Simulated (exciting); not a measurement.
# O K-edge absorption of Ac2O3, all-electron BSE

How far do the exchange and direct terms reshape the O K edge of Ac2O3?

Method: X-ray absorption, core-level Bethe-Salpeter equation, exchange and statically screened direct term, Tamm-Dancoff, all-electron LAPW+lo LDA, in exciting sodium.

Most raw output is cut from this account.

The database entry behind the starting cell is an old determination (1949), so it need not match the best structure at ambient conditions.

## Step 1: The starting structure

Symmetry: P-3m1, No. 164, trigonal system. Conventional cell: a = 4.080 Å, b = 4.080 Å, c = 6.300 Å, α = 90.00°, β = 90.00°, γ = 120.00°. Nearest to Ac lie 7 O at 2.49 to 2.78 Å. Nearest to O lie 4 Ac at 2.49 to 2.50 Å. Nearest to O lie 6 Ac at 2.78 Å. Farther neighbours and most contacts between anions are not listed.

Structure file:

```xyz
5
Lattice="4.0800 0.0000 0.0000 -2.0400 3.5334 0.0000 0.0000 0.0000 6.3000" Properties=species:S:1:pos:R:3 pbc="T T T"
Ac    2.0400    1.1778    4.8195
Ac    0.0000    2.3556    1.4805
O     2.0400    1.1778    2.3310
O     0.0000    2.3556    3.9690
O     0.0000    0.0000    0.0000
```

Differences between curves are given as r.m.s. difference over r.m.s. height.

## Step 2: Ground state

The species files are the program's own, with muffin-tin radii set in the input.

input.xml

```
<input>
  <title>Ac2O3</title>
  <structure speciespath="." autormt="false" epslat="1.0e-5">
    <crystal>
      <basevect>7.7100825871 0.0000000000 0.0000000000</basevect>
      <basevect>-3.8550412935 6.6771273856 0.0000000000</basevect>
      <basevect>0.0000000000 0.0000000000 11.9052745830</basevect>
    </crystal>
    <species speciesfile="Ac.xml" rmt="2.464">
      <atom coord="0.6666666667 0.3333333333 0.7650000000"/>
      <atom coord="0.3333333333 0.6666666667 0.2350000000"/>
    </species>
    <species speciesfile="O.xml" rmt="2.098">
      <atom coord="0.6666666667 0.3333333333 0.3700000000"/>
      <atom coord="0.3333333333 0.6666666667 0.6300000000"/>
      <atom coord="0.0000000000 0.0000000000 0.0000000000"/>
    </species>
  </structure>
  <groundstate do="fromscratch" xctype="LDA_PW" ngridk="4 4 3" rgkmax="7" gmaxvr="14" nempty="8" swidth="0.001" maxscl="100" epsengy="1e-5"/>
</input>
```

On the command line:

```bash
$ OMP_NUM_THREADS=1 mpirun -n 2 exciting
```

Elapsed: 54 s, on 2 MPI ranks of Arm Neoverse V2, shared host.

The mesh shows a gap of 3.42 eV. Core levels (Dirac, from the valence top):

| atom | level | energy (eV) |
| --- | --- | --- |
| O | 1s1/2 | -499.4 |

## Step 3: A richer basis for the empty states

Each species file gets more local orbitals, built from u and its energy derivative at 0.15 Ha and u at 0.9 Ha.

input.xml is that of step 2.

SPECIES.xml, added lines

```
<lo l="L">  <!-- L = 0, 1, 2, and 3 from Cs on -->
  <wf matchingOrder="0" trialEnergy="0.1500" searchE="false"/>
  <wf matchingOrder="1" trialEnergy="0.1500" searchE="false"/>
  <wf matchingOrder="0" trialEnergy="0.9000" searchE="false"/>
</lo>
```

On the command line:

```bash
$ OMP_NUM_THREADS=1 mpirun -n 2 exciting
```

It took 51 s on 2 MPI ranks.

Against the first ground state the total energy moves by -13 meV an atom and the gap by -0.01 eV.

## Step 4: Screening, kernels and BSE for O atom 5

The absorber has 6 Ac at 2.78 Å (octahedral, site symmetry -3m).

Changes to input.xml since step 3:

```diff
@@ -18,3 +18,20 @@
   </structure>
-  <groundstate do="fromscratch" xctype="LDA_PW" ngridk="4 4 3" rgkmax="7" gmaxvr="14" nempty="8" swidth="0.001" maxscl="100" epsengy="1e-5"/>
+  <groundstate do="skip" xctype="LDA_PW" ngridk="4 4 3" rgkmax="7" gmaxvr="14" nempty="8" swidth="0.001" maxscl="100" epsengy="1e-5"/>
+  <xs xstype="BSE" ngridk="4 4 2" ngridq="4 4 2" vkloff="0.097 0.273 0.493" rgkmax="7" nempty="50" gqmax="3" lmaxapwwf="5" lmaxemat="2" broad="0.01654" tevout="true">
+    <energywindow intv="18.048 19.665" points="439"/>
+    <screening screentype="full" nempty="74"/>
+    <BSE xas="true" xasspecies="2" xasatom="3" xasedge="K" bsetype="singlet" nstlxas="1 46"/>
+    <qpointset>
+      <qpoint>0 0 0</qpoint>
+    </qpointset>
+    <plan>
+      <doonly task="xsgeneigvec"/>
+      <doonly task="writepmatxs"/>
+      <doonly task="scrgeneigvec"/>
+      <doonly task="scrwritepmat"/>
+      <doonly task="screen"/>
+      <doonly task="scrcoulint"/>
+      <doonly task="exccoulint"/>
+    </plan>
+  </xs>
 </input>
```

input.xml for the last start (plan only)

```
  <plan>
    <doonly task="bse"/>
  </plan>
```

On the command line:

```bash
$ OMP_NUM_THREADS=1 mpirun -n 2 exciting
$ OMP_NUM_THREADS=2 exciting
```

Elapsed: 24 min, on 2 MPI ranks.

Wall time by task: xsgeneigvec 9.8 s, writepmatxs 8.6 s, scrgeneigvec 7.4 s, scrwritepmat 5.1 s, screen 3.9 min, scrcoulint 7 min, exccoulint 12 min, bse 21 s.

The O K spectrum of O atom 5 (energy from the Kohn–Sham onset, core level to the lowest empty state found on the meshes used, 503.12 eV; the ground-state mesh sets it, and the shifted mesh has its lowest transition 0.32 eV above it; Im ε scaled to the maximum of the singlet run; cut below the end of the band set):

| E (eV) | isotropic | ε ⊥ c | ε ∥ c |
| --- | --- | --- | --- |
| -4.0 | 0.03 | 0.03 | 0.02 |
| -3.5 | 0.03 | 0.03 | 0.03 |
| -3.0 | 0.04 | 0.04 | 0.03 |
| -2.5 | 0.05 | 0.06 | 0.04 |
| -2.0 | 0.07 | 0.08 | 0.06 |
| -1.5 | 0.11 | 0.12 | 0.09 |
| -1.0 | 0.20 | 0.23 | 0.14 |
| -0.5 | 0.45 | 0.54 | 0.27 |
| 0.0 | 0.94 | 1.12 | 0.57 |
| 0.5 | 0.99 | 1.01 | 0.97 |
| 1.0 | 0.93 | 0.76 | 1.28 |
| 1.5 | 0.73 | 0.58 | 1.03 |
| 2.0 | 0.62 | 0.52 | 0.81 |
| 2.5 | 0.56 | 0.55 | 0.58 |
| 3.0 | 0.69 | 0.75 | 0.58 |
| 3.5 | 0.67 | 0.75 | 0.52 |
| 4.0 | 0.62 | 0.66 | 0.55 |
| 4.5 | 0.57 | 0.54 | 0.62 |
| 5.0 | 0.42 | 0.42 | 0.43 |
| 5.5 | 0.33 | 0.36 | 0.25 |
| 6.0 | 0.32 | 0.36 | 0.23 |
| 6.5 | 0.34 | 0.40 | 0.22 |
| 7.0 | 0.26 | 0.31 | 0.16 |
| 7.5 | 0.17 | 0.19 | 0.11 |
| 8.0 | 0.15 | 0.17 | 0.10 |
| 8.5 | 0.14 | 0.15 | 0.12 |
| 9.0 | 0.14 | 0.13 | 0.16 |
| 9.5 | 0.12 | 0.09 | 0.17 |
| 10.0 | 0.11 | 0.08 | 0.17 |
| 10.5 | 0.09 | 0.07 | 0.13 |
| 11.0 | 0.08 | 0.07 | 0.11 |
| 11.5 | 0.09 | 0.08 | 0.10 |
| 12.0 | 0.09 | 0.09 | 0.10 |
| 12.5 | 0.11 | 0.09 | 0.14 |
| 13.0 | 0.14 | 0.09 | 0.25 |
| 13.5 | 0.15 | 0.09 | 0.28 |
| 14.0 | 0.13 | 0.09 | 0.19 |
| 14.5 | 0.12 | 0.10 | 0.16 |
| 15.0 | 0.13 | 0.11 | 0.16 |
| 15.5 | 0.13 | 0.13 | 0.13 |
| 16.0 | 0.14 | 0.17 | 0.10 |
| 16.5 | 0.16 | 0.19 | 0.10 |
| 17.0 | 0.19 | 0.23 | 0.10 |
| 17.5 | 0.20 | 0.25 | 0.11 |
| 18.0 | 0.19 | 0.23 | 0.10 |
| 18.5 | 0.18 | 0.21 | 0.12 |
| 19.0 | 0.20 | 0.23 | 0.13 |
| 19.5 | 0.21 | 0.24 | 0.16 |
| 20.0 | 0.20 | 0.21 | 0.18 |

Maxima (height): 0.3 eV (1.00), 3.1 eV (0.71), 6.4 eV (0.34), 13.3 eV (0.16), 17.4 eV (0.21) and 19.5 eV (0.22).

The Hamiltonian has 2944 rows. The lowest groups of eigenvalues and the brightest ones, on the scale above (the program counts from the shifted mesh's onset, 0.32 eV higher). Core spinors bring spin-forbidden partners, so dark means forbidden by spin or by symmetry, and the shifted mesh splits states that symmetry would keep together:

| energy (eV) | states within 10 meV | relative strength |
| --- | --- | --- |
| -0.455 | 2 | 4.5e-4 |
| -0.427 | 2 | 0.0044 |
| -0.409 | 2 | 6.2e-4 |
| -0.191 | 2 | 0.11 |
| -0.128 | 2 | 0.084 |
| -0.102 | 1 | dark |
| -0.087 | 2 | 0.82 |
| -0.074 | 1 | 1.00 |
| -0.032 | 1 | 0.84 |
| 0.546 | 2 | 0.53 |
| 0.901 | 1 | 0.67 |
| 2.834 | 2 | 0.41 |
| 3.114 | 2 | 0.41 |

## Step 5: Screening, kernels and BSE for O atom 3

The absorber has 4 Ac at 2.49 Å (tetrahedral, site symmetry 3m). The screening of the first site is kept.

Changes to input.xml since step 4:

```diff
@@ -20,5 +20,5 @@
   <xs xstype="BSE" ngridk="4 4 2" ngridq="4 4 2" vkloff="0.097 0.273 0.493" rgkmax="7" nempty="50" gqmax="3" lmaxapwwf="5" lmaxemat="2" broad="0.01654" tevout="true">
-    <energywindow intv="18.048 19.665" points="439"/>
+    <energywindow intv="18.036 19.653" points="439"/>
     <screening screentype="full" nempty="74"/>
-    <BSE xas="true" xasspecies="2" xasatom="3" xasedge="K" bsetype="singlet" nstlxas="1 46"/>
+    <BSE xas="true" xasspecies="2" xasatom="1" xasedge="K" bsetype="singlet" nstlxas="1 46"/>
     <qpointset>
@@ -27,7 +27,3 @@
     <plan>
-      <doonly task="xsgeneigvec"/>
       <doonly task="writepmatxs"/>
-      <doonly task="scrgeneigvec"/>
-      <doonly task="scrwritepmat"/>
-      <doonly task="screen"/>
       <doonly task="scrcoulint"/>
```

On the command line:

```bash
$ OMP_NUM_THREADS=1 mpirun -n 2 exciting
```

Elapsed: 17 min, on 2 MPI ranks.

The run was cut off at its time limit.

## Step 6: Coarser mesh

Changed against the first singlet run: k mesh from 4×4×2 to 3×3×1.

Changes to input.xml since step 5:

```diff
@@ -19,6 +19,6 @@
   <groundstate do="skip" xctype="LDA_PW" ngridk="4 4 3" rgkmax="7" gmaxvr="14" nempty="8" swidth="0.001" maxscl="100" epsengy="1e-5"/>
-  <xs xstype="BSE" ngridk="4 4 2" ngridq="4 4 2" vkloff="0.097 0.273 0.493" rgkmax="7" nempty="50" gqmax="3" lmaxapwwf="5" lmaxemat="2" broad="0.01654" tevout="true">
-    <energywindow intv="18.036 19.653" points="439"/>
+  <xs xstype="BSE" ngridk="3 3 1" ngridq="3 3 1" vkloff="0.097 0.273 0.493" rgkmax="7" nempty="50" gqmax="3" lmaxapwwf="5" lmaxemat="2" broad="0.01654" tevout="true">
+    <energywindow intv="18.048 19.665" points="439"/>
     <screening screentype="full" nempty="74"/>
-    <BSE xas="true" xasspecies="2" xasatom="1" xasedge="K" bsetype="singlet" nstlxas="1 46"/>
+    <BSE xas="true" xasspecies="2" xasatom="3" xasedge="K" bsetype="singlet" nstlxas="1 46"/>
     <qpointset>
@@ -27,3 +27,7 @@
     <plan>
+      <doonly task="xsgeneigvec"/>
       <doonly task="writepmatxs"/>
+      <doonly task="scrgeneigvec"/>
+      <doonly task="scrwritepmat"/>
+      <doonly task="screen"/>
       <doonly task="scrcoulint"/>
```

input.xml for the last start (plan only)

```
  <plan>
    <doonly task="bse"/>
  </plan>
```

On the command line:

```bash
$ OMP_NUM_THREADS=1 mpirun -n 2 exciting
$ OMP_NUM_THREADS=2 exciting
```

The job ended after 5.7 min (2 MPI ranks).

Wall time by task: xsgeneigvec 7 s, writepmatxs 5.6 s, scrgeneigvec 4.3 s, scrwritepmat 4.3 s, screen 41 s, scrcoulint 46 s, exccoulint 3.9 min, bse 2 s.

These settings are cheaper. The spectrum differs from the singlet run by 14 % r.m.s. The highest maximum lies at 0.2 eV (0.93), against 0.3 eV (1.00). The first bright state moves from -0.19 to -0.15 eV. The lowest bare transition of this run lies at 0.90 eV, against 0.32. A coarse mesh samples few band energies, and it inflates the long-range part of the attraction.

| E (eV) | first run | this run |
| --- | --- | --- |
| -4.0 | 0.03 | 0.02 |
| -3.0 | 0.04 | 0.04 |
| -2.0 | 0.07 | 0.07 |
| -1.0 | 0.20 | 0.18 |
| 0.0 | 0.94 | 0.85 |
| 1.0 | 0.93 | 0.78 |
| 2.0 | 0.62 | 0.70 |
| 3.0 | 0.69 | 0.75 |
| 4.0 | 0.62 | 0.66 |
| 5.0 | 0.42 | 0.35 |
| 6.0 | 0.32 | 0.35 |
| 7.0 | 0.26 | 0.22 |
| 8.0 | 0.15 | 0.14 |
| 9.0 | 0.14 | 0.12 |
| 10.0 | 0.11 | 0.09 |
| 11.0 | 0.08 | 0.08 |
| 12.0 | 0.09 | 0.11 |
| 13.0 | 0.14 | 0.21 |
| 14.0 | 0.13 | 0.15 |
| 15.0 | 0.13 | 0.13 |
| 16.0 | 0.14 | 0.15 |
| 17.0 | 0.19 | 0.16 |
| 18.0 | 0.19 | 0.12 |
| 19.0 | 0.20 | 0.15 |
| 20.0 | 0.20 | 0.15 |

## Step 7: Summary of results

- absorber and edge: O K, atom 5
- surroundings: 6 Ac at 2.78 Å (octahedral, site symmetry -3m)
- first bright state: -0.19 eV from the Kohn–Sham onset, on this mesh
- highest maximum: 0.3 eV
- cost of the BSE run: 24 min on 2 MPI ranks of Arm Neoverse V2, shared host; the last task ran on as many threads

Binding energies aren't converged on 32 k points, and fine structure above the first lines is partly noise of the mesh. Exchange and the short-range direct term aren't converged in the kernel cutoff. The zero comes from the unshifted 4×4×3 ground-state mesh; it is exact only where the band minimum lies on that mesh. The Kohn–Sham onset, 503 eV, is no photon energy: the scale needs a rigid shift. No quasiparticle correction widens the gap or stretches the bands. Vibrations and energy-dependent lifetimes are left out. The structure is a published determination, not relaxed.

[Logs are printed without paths, hosts, clocks, repeated set-up lines and the standing remarks that a program may print on its own settings, such as how far it seeks lower states.]

[Hosts, paths, dates, database ids (printed as entryN), source tags and the programs' standing remarks are cut or masked in the printed files.]
